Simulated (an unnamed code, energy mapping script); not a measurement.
## EuI: energy mapping under PBE+U (6 eV)

How strongly do the moments of EuI couple under PBE+U (6 eV)? The plan is to run several orders and fit a Heisenberg model.

Main program and level: unnamed code; PBE with U = 6 eV on Eu f, ortho-atomic projectors; plane waves, U on orthogonalised atomic orbitals unless named otherwise, collinear spin, no spin–orbit coupling.

This is a report of a sequence of runs, with most program output left out.

## 1. The starting structure

The structure is trigonal, space group P-3m1 (No. 164). The conventional cell has a = 4.546 Å, b = 4.546 Å, c = 11.571 Å, α = 90.00°, β = 90.00°, γ = 120.00°. Nearest to Eu lie 3 I at 3.27 Å. Nearest to I lie 3 Eu at 3.27 Å. invented: GdBr (P-3m1) with Eu for Gd, I for Br. Farther neighbours and most contacts between anions are not listed.

As a file:

```cif
data_structure
_symmetry_space_group_name_H-M 'P 1'
_symmetry_Int_Tables_number 1
_cell_length_a 4.5462
_cell_length_b 4.5462
_cell_length_c 11.5710
_cell_angle_alpha 90.000
_cell_angle_beta 90.000
_cell_angle_gamma 120.000
_cell_volume 207.11
loop_
_atom_site_label
_atom_site_type_symbol
_atom_site_fract_x
_atom_site_fract_y
_atom_site_fract_z
_atom_site_occupancy
Eu1 Eu 0.66667 0.33333 0.85159 1
Eu2 Eu 0.33333 0.66667 0.14841 1
I3 I 0.66667 0.33333 0.31725 1
I4 I 0.33333 0.66667 0.68275 1
```

This cell was built for the study (invented: GdBr (P-3m1) with Eu for Gd, I for Br), not taken from an experiment; the compound need not form in this structure.

The cell was relaxed beforehand in the unnamed code under PBE with U = 4.8 eV on Eu f, ortho-atomic projectors, from parallel moments.

The U corrects the self-interaction that lets semilocal functionals spread d and f electrons too far. Its value here is typed, not computed.

## 2. Probe run

One run in the crystal's own cell, under PBE with U = 5.7 eV on Eu f, ortho-atomic projectors, shows which elements keep a moment. Transition or f elements with 0.3 μB or more enter the spin model; moments induced on other atoms do not.

input.yaml

```yaml
crystal:
  lattice:
    - [4.546200273, 3.3e-07, 0.0]
    - [-2.273100423, 3.937124762, 0.0]
    - [0.0, 0.0, 11.57095853]
  atoms:
    - { symbol: Eu, position: [0.666666667, 0.333333333, 0.851594209], spin: 7.0 }
    - { symbol: Eu, position: [0.333333333, 0.666666667, 0.148405791], spin: 7.0 }
    - { symbol: I, position: [0.666666667, 0.333333333, 0.317247844] }
    - { symbol: I, position: [0.333333333, 0.666666667, 0.682752156] }
magnetization:
  spin_polarized: true
kpoints:
  mp_grid: { grid: [7, 7, 3] }
hamiltonian:
  xc: pbe
  hubbard:
    sites: [{ species: Eu, l: f, u_eff: 5.7 }]
    projectors: ortho-atomic
scf:
  occupations: { method: fermi_dirac, width: 0.05 }
output:
  eigenvalues: true
```

On the command line:

```console
dft run input.yaml --threads 4 --pin off --max-ram 8192MiB --backend cpu --events-out ev --progress --plain --runs-dir out
```

The job ended after 25 s (4 threads of Arm Neoverse V1, shared host; peak memory 0.75 GiB; 85 s of CPU time).

Spin moment in the sphere by atom:

```csv
atom,spin moment in the sphere (μB)
Eu1,6.99
Eu2,6.99
I3,-0.03
I4,-0.03
```

The run ends ferromagnetic; Eu carries the moments.

## 3. Seed run in the crystal's own cell

A corrected shell can settle in several orbital fillings. One parallel run, with an occupation width a fifth wider than the orders use, therefore is to supply the occupation matrices. All orders start from them.

input.yaml, the sections that differ from step 2:

```yaml
kpoints:
  mp_grid: { grid: [8, 8, 3] }
hamiltonian:
  xc: pbe
  hubbard:
    sites: [{ species: Eu, l: f, u_eff: 6.0 }]
    projectors: ortho-atomic
scf:
  occupations: { method: fermi_dirac, width: 0.06 }
# crystal, magnetization, output: as in step 2
```

Run time: 31 s. Hardware: 4 threads; peak memory 0.81 GiB; 1.8 min of CPU time.

Read from the output:

```yaml
final_state: ferromagnetic
electrons_in_the_corrected_shells: 6.983, 6.983 e
largest_moment: 6.973 μB
```

## 4. Parallel start in cell A (4 atoms)

Each cell gets its own parallel run on the same mesh, so that most of the mesh error cancels in the differences.

input.yaml

```yaml
crystal:
  lattice:
    - [4.546200273, 3.3e-07, 0.0]
    - [-2.273100423, 3.937124762, 0.0]
    - [0.0, 0.0, 11.57095853]
  atoms:
    - { symbol: Eu, position: [0.666666667, 0.333333333, 0.851594209], spin: 7.0 }
    - { symbol: Eu, position: [0.333333333, 0.666666667, 0.148405791], spin: 7.0 }
    - { symbol: I, position: [0.666666667, 0.333333333, 0.317247844] }
    - { symbol: I, position: [0.333333333, 0.666666667, 0.682752156] }
magnetization:
  spin_polarized: true
kpoints:
  mp_grid: { grid: [8, 8, 3] }
hamiltonian:
  xc: pbe
  hubbard:
    sites:
      - { species: Eu, l: f, u_eff: 6.0 }
      - { site: 0, l: f, u_eff: 6.0, starting_ns: [{ spin: up, occupation_matrix: eu1_major }, { spin: down, occupation_matrix: eu1_minor }] }
      - { site: 1, l: f, u_eff: 6.0, starting_ns: [{ spin: up, occupation_matrix: eu2_major }, { spin: down, occupation_matrix: eu2_minor }] }
    projectors: ortho-atomic
    occupation_matrices:
      eu1_major:
        matrix:
          - [0.997, 0.0, 0.0, 0.0, 0.0, 0.0, 0.0]
          - [0.0, 0.997, 0.0, 0.0, 0.0, 0.0, 0.0]
          - [0.0, 0.0, 0.997, 0.0, 0.0, 0.0, 0.0]
          - [0.0, 0.0, 0.0, 0.997, 0.0, 0.0, 0.0]
          - [0.0, 0.0, 0.0, 0.0, 0.997, 0.0, 0.0]
          - [0.0, 0.0, 0.0, 0.0, 0.0, 0.997, 0.0]
          - [0.0, 0.0, 0.0, 0.0, 0.0, 0.0, 0.997]
      eu1_minor:
        matrix:
          - [0.001, 0.0, 0.0, 0.0, 0.0, 0.0, 0.0]
          - [0.0, 0.001, 0.0, 0.0, 0.0, 0.0, 0.0]
          - [0.0, 0.0, 0.001, 0.0, 0.0, 0.0, 0.0]
          - [0.0, 0.0, 0.0, 0.001, 0.0, 0.0, 0.0]
          - [0.0, 0.0, 0.0, 0.0, 0.001, 0.0, 0.0]
          - [0.0, 0.0, 0.0, 0.0, 0.0, 0.001, 0.0]
          - [0.0, 0.0, 0.0, 0.0, 0.0, 0.0, 0.001]
      eu2_major:
        matrix:
          - [0.997, 0.0, 0.0, 0.0, 0.0, 0.0, 0.0]
          - [0.0, 0.997, 0.0, 0.0, 0.0, 0.0, 0.0]
          - [0.0, 0.0, 0.997, 0.0, 0.0, 0.0, 0.0]
          - [0.0, 0.0, 0.0, 0.997, 0.0, 0.0, 0.0]
          - [0.0, 0.0, 0.0, 0.0, 0.997, 0.0, 0.0]
          - [0.0, 0.0, 0.0, 0.0, 0.0, 0.997, 0.0]
          - [0.0, 0.0, 0.0, 0.0, 0.0, 0.0, 0.997]
      eu2_minor:
        matrix:
          - [0.001, 0.0, 0.0, 0.0, 0.0, 0.0, 0.0]
          - [0.0, 0.001, 0.0, 0.0, 0.0, 0.0, 0.0]
          - [0.0, 0.0, 0.001, 0.0, 0.0, 0.0, 0.0]
          - [0.0, 0.0, 0.0, 0.001, 0.0, 0.0, 0.0]
          - [0.0, 0.0, 0.0, 0.0, 0.001, 0.0, 0.0]
          - [0.0, 0.0, 0.0, 0.0, 0.0, 0.001, 0.0]
          - [0.0, 0.0, 0.0, 0.0, 0.0, 0.0, 0.001]
scf:
  occupations: { method: fermi_dirac, width: 0.05 }
output:
  eigenvalues: true
  write_density: true
  write_potential: true
  elf: true
  volumetric_format: npy
```

Elapsed: 25 s, on 4 threads; peak memory 0.86 GiB; 74 s of CPU time.

Spin moment in the sphere by atom:

```csv
atom,spin moment in the sphere (μB)
Eu1,6.97
Eu2,6.97
I3,-0.03
I4,-0.03
```

The run ends ferromagnetic.

Spin density in the ac plane at fractional y = 0.333, with atoms of Eu and I within 0.2 Å of it.

Ten even steps from '0' (0 e/Å³) to '9' (13 e/Å³), each cell a mean:
```
00000000000000
00000000000000
00000000243000
00000000496100
00000000121000
00000000000000
00000000000000
00000000000000
00000000000000
00000000000000
00000000000000
00000000000000
00000000000000
00000000000000
00000000000000
00000000000000
00000000000000
00000000000000
00000000000000
00000000000000
00000000000000
00000000000000
00000000000000
00000000000000
```
Columns run along a (4.5 Å), rows up along c (11.6 Å). Atoms in or near the plane, at fractional coordinates: Eu at (0.67, 0.85), I at (0.67, 0.32).

ELF in the ac plane at fractional y = 0.333, with atoms of Eu and I within 0.2 Å of it. It is the smooth field of the valence electrons, not physical close to the nuclei.

Values, 24 rows by 14 columns, each cell a mean:
```
0.43 0.59 0.66 0.62 0.48 0.26 0.12 0.09 0.12 0.15 0.13 0.10 0.11 0.21
0.15 0.33 0.46 0.38 0.19 0.09 0.18 0.40 0.58 0.64 0.61 0.46 0.23 0.10
0.06 0.10 0.17 0.12 0.06 0.12 0.47 0.73 0.71 0.55 0.65 0.76 0.55 0.20
0.05 0.07 0.11 0.09 0.05 0.15 0.55 0.76 0.53 0.13 0.36 0.77 0.63 0.25
0.09 0.23 0.33 0.27 0.13 0.09 0.36 0.67 0.75 0.69 0.73 0.72 0.45 0.14
0.38 0.59 0.65 0.61 0.45 0.20 0.11 0.24 0.44 0.52 0.47 0.30 0.13 0.13
0.67 0.74 0.75 0.74 0.68 0.49 0.20 0.07 0.05 0.07 0.06 0.05 0.14 0.39
0.72 0.75 0.75 0.75 0.72 0.61 0.36 0.13 0.03 0.02 0.02 0.07 0.28 0.55
0.68 0.73 0.75 0.74 0.69 0.56 0.32 0.12 0.03 0.01 0.02 0.07 0.25 0.50
0.52 0.62 0.65 0.63 0.55 0.38 0.18 0.05 0.01 0.01 0.01 0.03 0.13 0.31
0.20 0.31 0.36 0.33 0.23 0.11 0.03 0.01 0.00 0.01 0.00 0.01 0.02 0.07
0.02 0.03 0.05 0.04 0.02 0.01 0.01 0.03 0.06 0.08 0.07 0.04 0.01 0.01
0.03 0.01 0.00 0.01 0.02 0.10 0.25 0.42 0.55 0.59 0.57 0.46 0.30 0.14
0.24 0.05 0.01 0.03 0.18 0.46 0.67 0.75 0.78 0.78 0.78 0.77 0.70 0.54
0.48 0.15 0.02 0.09 0.39 0.69 0.76 0.72 0.66 0.62 0.64 0.70 0.76 0.74
0.60 0.23 0.04 0.14 0.51 0.75 0.70 0.59 0.37 0.30 0.32 0.55 0.68 0.76
0.61 0.24 0.05 0.16 0.52 0.75 0.68 0.54 0.27 0.30 0.24 0.48 0.66 0.75
0.43 0.13 0.04 0.09 0.34 0.67 0.73 0.64 0.52 0.45 0.49 0.61 0.71 0.73
0.14 0.05 0.04 0.05 0.11 0.34 0.63 0.71 0.69 0.67 0.68 0.71 0.67 0.44
0.06 0.09 0.14 0.11 0.07 0.08 0.23 0.42 0.54 0.56 0.55 0.47 0.28 0.11
0.06 0.13 0.18 0.16 0.09 0.05 0.07 0.13 0.19 0.22 0.21 0.15 0.08 0.04
0.07 0.09 0.12 0.10 0.08 0.07 0.11 0.15 0.19 0.19 0.19 0.17 0.12 0.07
0.19 0.15 0.14 0.15 0.18 0.24 0.32 0.34 0.33 0.32 0.32 0.35 0.33 0.27
0.49 0.46 0.44 0.46 0.48 0.46 0.37 0.25 0.17 0.14 0.16 0.23 0.34 0.45
```
Columns run along a (4.5 Å), rows up along c (11.6 Å). Atoms in or near the plane, at fractional coordinates: Eu at (0.67, 0.85), I at (0.67, 0.32).

## 5. Run 2 (compensated +−; cell A, 4 atoms)

This order reverses 3 of the 3 neighbours at 4.32 Å and 0 of the 6 neighbours at 4.55 Å, counted for an average magnetic atom.

Edit input.yaml of step 4 so:

```diff
@@ -7,3 +7,3 @@
     - { symbol: Eu, position: [0.666666667, 0.333333333, 0.851594209], spin: 7.0 }
-    - { symbol: Eu, position: [0.333333333, 0.666666667, 0.148405791], spin: 7.0 }
+    - { symbol: Eu, position: [0.333333333, 0.666666667, 0.148405791], spin: -7.0 }
     - { symbol: I, position: [0.666666667, 0.333333333, 0.317247844] }
@@ -20,3 +20,3 @@
       - { site: 0, l: f, u_eff: 6.0, starting_ns: [{ spin: up, occupation_matrix: eu1_major }, { spin: down, occupation_matrix: eu1_minor }] }
-      - { site: 1, l: f, u_eff: 6.0, starting_ns: [{ spin: up, occupation_matrix: eu2_major }, { spin: down, occupation_matrix: eu2_minor }] }
+      - { site: 1, l: f, u_eff: 6.0, starting_ns: [{ spin: up, occupation_matrix: eu2_minor }, { spin: down, occupation_matrix: eu2_major }] }
     projectors: ortho-atomic
```

Wall time 30 s (4 threads); peak memory 0.84 GiB; 1.9 min of CPU time.

Spin moment in the sphere by atom:

```csv
atom,spin moment in the sphere (μB)
Eu1,6.97
Eu2,-6.97
I3,0.02
I4,-0.02
```

The run ends antiferromagnetic, 6.16 meV a magnetic atom below the parallel order of its cell (energies taken at zero occupation width, not the printed F).

Spin density in the ac plane at fractional y = 0.333, with atoms of Eu and I within 0.2 Å of it.

Values in e/Å³, 24 rows by 14 columns, each cell a mean:
```
 0  0  0  0  0  0  0  0  0  0  0  0  0  0
 0  0  0  0  0  0  0  0  0  0  0  0  0  0
 0  0  0  0  0  0  0  1  3  6  4  1  0  0
 0  0  0  0  0  0  0  1  7 13  9  2  0  0
 0  0  0  0  0  0  0  0  2  3  2  1  0  0
 0  0  0  0  0  0  0  0  0  0  0  0  0  0
 0  0  0  0  0  0  0  0  0  0  0  0  0  0
 0  0  0  0  0  0  0  0  0  0  0  0  0  0
 0  0  0  0  0  0  0  0  0  0  0  0  0  0
 0  0  0  0  0  0  0  0  0  0  0  0  0  0
 0  0  0  0  0  0  0  0  0  0  0  0  0  0
 0  0  0  0  0  0  0  0  0  0  0  0  0  0
 0  0  0  0  0  0  0  0  0  0  0  0  0  0
 0  0  0  0  0  0  0  0  0  0  0  0  0  0
 0  0  0  0  0  0  0  0  0  0  0  0  0  0
 0  0  0  0  0  0  0  0  0  0  0  0  0  0
 0  0  0  0  0  0  0  0  0  0  0  0  0  0
 0  0  0  0  0  0  0  0  0  0  0  0  0  0
 0  0  0  0  0  0  0  0  0  0  0  0  0  0
 0  0  0  0  0  0  0  0  0  0  0  0  0  0
 0  0  0  0  0  0  0  0  0  0  0  0  0  0
 0  0  0  0  0  0  0  0  0  0  0  0  0  0
 0  0  0  0  0  0  0  0  0  0  0  0  0  0
 0  0  0  0  0  0  0  0  0  0  0  0  0  0
```
Columns run along a (4.5 Å), rows up along c (11.6 Å). Atoms in or near the plane, at fractional coordinates: Eu at (0.67, 0.85), I at (0.67, 0.32).

ELF in the ac plane at fractional y = 0.333, with atoms of Eu and I within 0.2 Å of it. It is the smooth field of the valence electrons, not physical close to the nuclei.

Values, 24 rows by 14 columns, each cell a mean:
```
0.44 0.61 0.68 0.64 0.48 0.26 0.11 0.09 0.12 0.14 0.13 0.10 0.10 0.20
0.16 0.35 0.48 0.39 0.20 0.09 0.18 0.40 0.59 0.64 0.61 0.46 0.23 0.10
0.06 0.11 0.18 0.13 0.07 0.12 0.47 0.73 0.71 0.55 0.65 0.76 0.55 0.20
0.05 0.07 0.12 0.09 0.05 0.15 0.55 0.76 0.53 0.13 0.36 0.77 0.63 0.25
0.09 0.23 0.33 0.27 0.13 0.09 0.36 0.67 0.75 0.69 0.73 0.72 0.45 0.13
0.38 0.59 0.65 0.61 0.45 0.20 0.11 0.24 0.44 0.51 0.47 0.30 0.13 0.13
0.67 0.74 0.75 0.74 0.68 0.49 0.20 0.07 0.05 0.07 0.06 0.05 0.14 0.39
0.72 0.75 0.75 0.75 0.72 0.61 0.36 0.13 0.03 0.02 0.02 0.07 0.28 0.56
0.68 0.73 0.75 0.74 0.69 0.56 0.32 0.12 0.03 0.01 0.02 0.07 0.25 0.50
0.52 0.62 0.65 0.63 0.55 0.38 0.18 0.06 0.01 0.01 0.01 0.03 0.13 0.31
0.20 0.31 0.36 0.33 0.23 0.11 0.03 0.01 0.00 0.01 0.00 0.01 0.02 0.07
0.02 0.03 0.05 0.04 0.02 0.01 0.01 0.03 0.06 0.08 0.07 0.04 0.01 0.01
0.03 0.01 0.00 0.01 0.02 0.10 0.25 0.42 0.55 0.59 0.57 0.46 0.30 0.14
0.24 0.05 0.01 0.03 0.18 0.46 0.67 0.75 0.78 0.78 0.78 0.77 0.70 0.54
0.49 0.15 0.02 0.09 0.39 0.69 0.76 0.72 0.66 0.62 0.64 0.70 0.76 0.74
0.60 0.23 0.04 0.14 0.51 0.75 0.70 0.59 0.37 0.30 0.32 0.55 0.68 0.76
0.61 0.24 0.05 0.16 0.52 0.75 0.68 0.54 0.27 0.30 0.24 0.48 0.66 0.75
0.43 0.13 0.04 0.09 0.34 0.67 0.73 0.64 0.52 0.45 0.49 0.61 0.71 0.73
0.13 0.05 0.04 0.05 0.11 0.34 0.63 0.71 0.69 0.67 0.68 0.71 0.67 0.44
0.06 0.09 0.13 0.11 0.07 0.08 0.23 0.43 0.54 0.57 0.56 0.47 0.29 0.11
0.07 0.13 0.19 0.16 0.09 0.05 0.07 0.13 0.20 0.22 0.21 0.15 0.08 0.04
0.07 0.10 0.12 0.11 0.08 0.07 0.10 0.14 0.17 0.18 0.17 0.15 0.11 0.07
0.19 0.16 0.15 0.16 0.18 0.24 0.29 0.31 0.29 0.27 0.28 0.31 0.31 0.26
0.49 0.48 0.46 0.47 0.48 0.45 0.34 0.23 0.15 0.12 0.13 0.20 0.32 0.43
```
Columns run along a (4.5 Å), rows up along c (11.6 Å). Atoms in or near the plane, at fractional coordinates: Eu at (0.67, 0.85), I at (0.67, 0.32).

## 6. Order 3: parallel, cell B of 8 atoms

A new cell needs its own zero of energy.

Edit input.yaml of step 5 so:

```diff
@@ -2,10 +2,14 @@
   lattice:
-    - [4.546200273, 3.3e-07, 0.0]
-    - [-2.273100423, 3.937124762, 0.0]
-    - [0.0, 0.0, 11.57095853]
+    - [-4.546200273, -3.3e-07, 0.0]
+    - [-5.73e-07, 7.874249854, 0.0]
+    - [2.273100423, -3.937124762, -11.57095853]
   atoms:
-    - { symbol: Eu, position: [0.666666667, 0.333333333, 0.851594209], spin: 7.0 }
-    - { symbol: Eu, position: [0.333333333, 0.666666667, 0.148405791], spin: -7.0 }
-    - { symbol: I, position: [0.666666667, 0.333333333, 0.317247844] }
-    - { symbol: I, position: [0.333333333, 0.666666667, 0.682752156] }
+    - { symbol: Eu, position: [0.074202895, 0.740869562, 0.148405791], spin: 7.0 }
+    - { symbol: Eu, position: [0.574202895, 0.240869562, 0.148405791], spin: 7.0 }
+    - { symbol: Eu, position: [0.925797105, 0.259130438, 0.851594209], spin: 7.0 }
+    - { symbol: Eu, position: [0.425797105, 0.759130438, 0.851594209], spin: 7.0 }
+    - { symbol: I, position: [0.341376078, 0.008042745, 0.682752156] }
+    - { symbol: I, position: [0.841376078, 0.508042745, 0.682752156] }
+    - { symbol: I, position: [0.658623922, 0.991957255, 0.317247844] }
+    - { symbol: I, position: [0.158623922, 0.491957255, 0.317247844] }
 magnetization:
@@ -13,3 +17,3 @@
 kpoints:
-  mp_grid: { grid: [8, 8, 3] }
+  mp_grid: { grid: [7, 5, 7] }
 hamiltonian:
@@ -20,3 +24,5 @@
       - { site: 0, l: f, u_eff: 6.0, starting_ns: [{ spin: up, occupation_matrix: eu1_major }, { spin: down, occupation_matrix: eu1_minor }] }
-      - { site: 1, l: f, u_eff: 6.0, starting_ns: [{ spin: up, occupation_matrix: eu2_minor }, { spin: down, occupation_matrix: eu2_major }] }
+      - { site: 1, l: f, u_eff: 6.0, starting_ns: [{ spin: up, occupation_matrix: eu1_major }, { spin: down, occupation_matrix: eu1_minor }] }
+      - { site: 2, l: f, u_eff: 6.0, starting_ns: [{ spin: up, occupation_matrix: eu2_major }, { spin: down, occupation_matrix: eu2_minor }] }
+      - { site: 3, l: f, u_eff: 6.0, starting_ns: [{ spin: up, occupation_matrix: eu2_major }, { spin: down, occupation_matrix: eu2_minor }] }
     projectors: ortho-atomic
@@ -63,5 +69 @@
   eigenvalues: true
-  write_density: true
-  write_potential: true
-  elf: true
-  volumetric_format: npy
```

Run time: 4 min. Hardware: 4 threads; peak memory 4.5 GiB.

The run ends ferromagnetic. For each magnetic atom its energy differs from the parallel run of the first cell by -1.46 meV, an error that one common reference would have brought in.

## 7. Run 4 (compensated +−−+; cell B, 8 atoms)

This order reverses 1 of the 3 neighbours at 4.32 Å and 4 of the 6 neighbours at 4.55 Å, counted for an average magnetic atom.

Edit input.yaml of step 6 so:

```diff
@@ -7,4 +7,4 @@
     - { symbol: Eu, position: [0.074202895, 0.740869562, 0.148405791], spin: 7.0 }
-    - { symbol: Eu, position: [0.574202895, 0.240869562, 0.148405791], spin: 7.0 }
-    - { symbol: Eu, position: [0.925797105, 0.259130438, 0.851594209], spin: 7.0 }
+    - { symbol: Eu, position: [0.574202895, 0.240869562, 0.148405791], spin: -7.0 }
+    - { symbol: Eu, position: [0.925797105, 0.259130438, 0.851594209], spin: -7.0 }
     - { symbol: Eu, position: [0.425797105, 0.759130438, 0.851594209], spin: 7.0 }
@@ -24,4 +24,4 @@
       - { site: 0, l: f, u_eff: 6.0, starting_ns: [{ spin: up, occupation_matrix: eu1_major }, { spin: down, occupation_matrix: eu1_minor }] }
-      - { site: 1, l: f, u_eff: 6.0, starting_ns: [{ spin: up, occupation_matrix: eu1_major }, { spin: down, occupation_matrix: eu1_minor }] }
-      - { site: 2, l: f, u_eff: 6.0, starting_ns: [{ spin: up, occupation_matrix: eu2_major }, { spin: down, occupation_matrix: eu2_minor }] }
+      - { site: 1, l: f, u_eff: 6.0, starting_ns: [{ spin: up, occupation_matrix: eu1_minor }, { spin: down, occupation_matrix: eu1_major }] }
+      - { site: 2, l: f, u_eff: 6.0, starting_ns: [{ spin: up, occupation_matrix: eu2_minor }, { spin: down, occupation_matrix: eu2_major }] }
       - { site: 3, l: f, u_eff: 6.0, starting_ns: [{ spin: up, occupation_matrix: eu2_major }, { spin: down, occupation_matrix: eu2_minor }] }
```

Elapsed: 99 s, on 4 threads; peak memory 4.3 GiB.

The run ends antiferromagnetic, 10.47 meV a magnetic atom below the parallel order of its cell (energies taken at zero occupation width, not the printed F).

## 8. Mapping onto a Heisenberg model

Each energy difference is a sum of couplings weighted by the pairs that the order reverses. A few near shells are fitted to the differences by least squares. Energies are those extrapolated to zero occupation width, not the free energies F.

The orders side by side; each is measured from the parallel order in the same cell and on the same mesh:

```csv
order,atoms,energy (meV a magnetic atom),moments (μB),moments kept as typed,"opposed neighbours at 4.32, 4.55 Å"
parallel in cell A,4,0.00,6.97,yes,"0, 0"
compensated +− in cell A,4,-6.16,6.97,yes,"3, 0"
parallel in cell B,8,0.00,6.98,yes,"0, 0"
compensated +−−+ in cell B,8,-10.47,6.99,yes,"1, 4"
```

Fitted to E = −Σ J e·e over ordered pairs of unit vectors (J > 0 favours parallel moments):

```csv
pair,distance (Å),neighbours,J (meV)
Eu–Eu,4.32,3,-1.03
Eu–Eu,4.55,6,-1.05
```

These orders cannot tell some unfitted shells from fitted ones: the value at 4.32 Å holds J(4.32) + J(6.27) and the value at 4.55 Å holds J(4.55) + 0.5 J(6.27); other unfitted shells add to the values wholly or in part. No temperature is drawn.

## 9. What came out

```json
{
 "lowest order tried": "compensated +−−+ in cell B",
 "largest fitted value (a combination of shells), Eu–Eu at 4.55 Å": "-1.05 meV"
}
```

What this shows: Of the orders tried, EuI prefers the order “compensated +−−+ in cell B” under PBE+U (6 eV), with 1 of 3 neighbours at 4.32 Å and 4 of 6 neighbours at 4.55 Å opposed. How the layers stack magnetically is not fixed by these couplings. The largest fitted value is -1.1 meV, at 4.55 Å. It is a combination of shells that these orders cannot split, so neither its size nor its sign can be laid on that pair alone. The orders also reverse pairs at 6.27, 7.75 and 7.87 Å, which are not fitted, so the fitted values hold their part too. 2 energy differences fix 2 couplings with none to spare, so the fit tests nothing. In the fitted orders moments change by up to 0.1 % against the parallel run of the same cell, so their size stays put. With a near shell that the orders cannot separate, no temperature is given.

[Logs and program files are shortened in this print: banners, set-up blocks, solver, clock and traceback lines can be left out without a mark of their own.]

[Logs are printed without paths, hosts, clocks, repeated set-up lines and the standing remarks that a program may print on its own settings, such as how far it seeks lower states.]

[Hosts, paths, dates, database ids (printed as entryN), source tags and the programs' standing remarks are cut or masked in the printed files.]

[Where a cell is said to come from a database of computed structures, the database is the Materials Project.]
